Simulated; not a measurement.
# Calculated records

## Lattice dynamics of LuSb (Fm-3m)

The structure is cubic, space group Fm-3m (No. 225). Conventional cell: a = 5.997 Å, b = 5.997 Å, c = 5.997 Å, α = 90.00°, β = 90.00°, γ = 90.00°. Nearest to Lu lie 6 Sb at 3.00 Å. Nearest to Sb lie 6 Lu at 3.00 Å. Farther neighbours are not listed.

```
Lu Sb
1.0
     0.00000    2.99848    2.99848
     2.99848    0.00000    2.99848
     2.99848    2.99848    0.00000
Lu Sb
1 1
Direct
  0.00000 0.00000 0.00000
  0.50000 0.50000 0.50000
```

```yaml
method: DFT PBEsol, scalar-relativistic, plane waves, PAW; PAW set soft_1
program: unnamed code
settings_of_one_run: cutoff 420 eV, 12×12×12 k-mesh, 4×4×4 q-mesh, Methfessel-Paxton occupations, smearing width 0.2 eV, PAW set soft 1
cost: 4 runs, 10 min in all on 4 threads of Arm Neoverse V1, shared host (the runs of this entry)
notes: With no gap, or one that is small against the smearing, the frequencies hang on the k mesh and the smearing, most of all near Kohn anomalies. Spin-orbit coupling is left out, which can matter for the heavy elements here. The PAW files were made for PBE and serve the other functionals too. These are harmonic frequencies at zero temperature: anharmonic shifts, linewidths and thermal expansion are left out.
space_group_after_relaxation_within_0p01_a: Fm-3m
volume_per_atom: 27.0 Å³
electronic_character: no gap on this mesh
highest_optical_mode_at_the_zone_centre_no_lo_to_term: 146 cm⁻¹
lowest_optical_zone_centre_mode: 146 cm⁻¹
lowest_mode_on_the_q_mesh_acoustic_modes_at_gamma_apart: 36.8 cm⁻¹
highest_frequency_on_the_path_or_at_a_solved_wavevector: 158 cm⁻¹
zero_point_energy_per_atom: 20.2 meV
heat_capacity_at_300_k: 24.3 J/(mol atoms K)
vibrational_entropy_at_300_k: 43.5 J/(mol atoms K)
debye_temperature_second_moment: 215 K
imaginary_modes_on_the_4x4x4_q_mesh: none
```

The structure is a minimum as far as tested: no mode is imaginary at the 8 irreducible wavevectors of the 4×4×4 mesh, and the softest away from the acoustic zeros lies at 37 cm⁻¹. The optical modes at Γ form one degenerate level at 146 cm⁻¹.

[Logs are printed without paths, hosts, clocks, repeated set-up lines and the standing remarks that a program may print on its own settings, such as how far it seeks lower states.]

[Hosts, paths, dates, database ids (printed as entryN), source tags and the programs' standing remarks are cut or masked in the printed files.]
